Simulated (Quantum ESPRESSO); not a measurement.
Records of electronic-structure calculations.

```
How KZnF3 (Pm-3m) screens a charge (Quantum ESPRESSO)
1.0
     4.04053    0.00000    0.00000
     0.00000    4.04053    0.00000
     0.00000    0.00000    4.04053
K Zn F
1 1 3
Direct
  0.00000 0.00000 0.00000
  0.50000 0.50000 0.50000
  0.00000 0.50000 0.50000
  0.50000 0.00000 0.50000
  0.50000 0.50000 0.00000
# method: Quantum ESPRESSO plane-wave DFT, PBEsol, GBRV 1.5 PBEsol potentials; DFPT dielectric tensors, Born charges and zone-centre modes of the host (and 1 further level or step)
# program: Quantum ESPRESSO 7.5
# settings of one run: pp set GBRV 1.5 PBEsol, k points 6x6x6 Gamma-centred, cutoff 544.228 eV, 29 bands, valence F: 7.0, K: 9.0, Zn: 20.0 e, potential kinds F: us, K: us, Zn: us, cell from relaxed with Quantum ESPRESSO at this level in an earlier run
# cost: 2 runs, 5.4 min in all on 4 MPI ranks of Arm Neoverse V1, shared host (the runs of this entry)
# electronic dielectric constant, mean: 2.41
# static dielectric constant, mean: 9.50
# lowest optical mode: 121 cm⁻¹
# highest optical mode without the long-range field: 429 cm⁻¹
```

[Logs are printed without paths, hosts, clocks, repeated set-up lines and the standing remarks that a program may print on its own settings, such as how far it seeks lower states.]

[Hosts, paths, dates, database ids (printed as entryN), source tags and the programs' standing remarks are cut or masked in the printed files.]
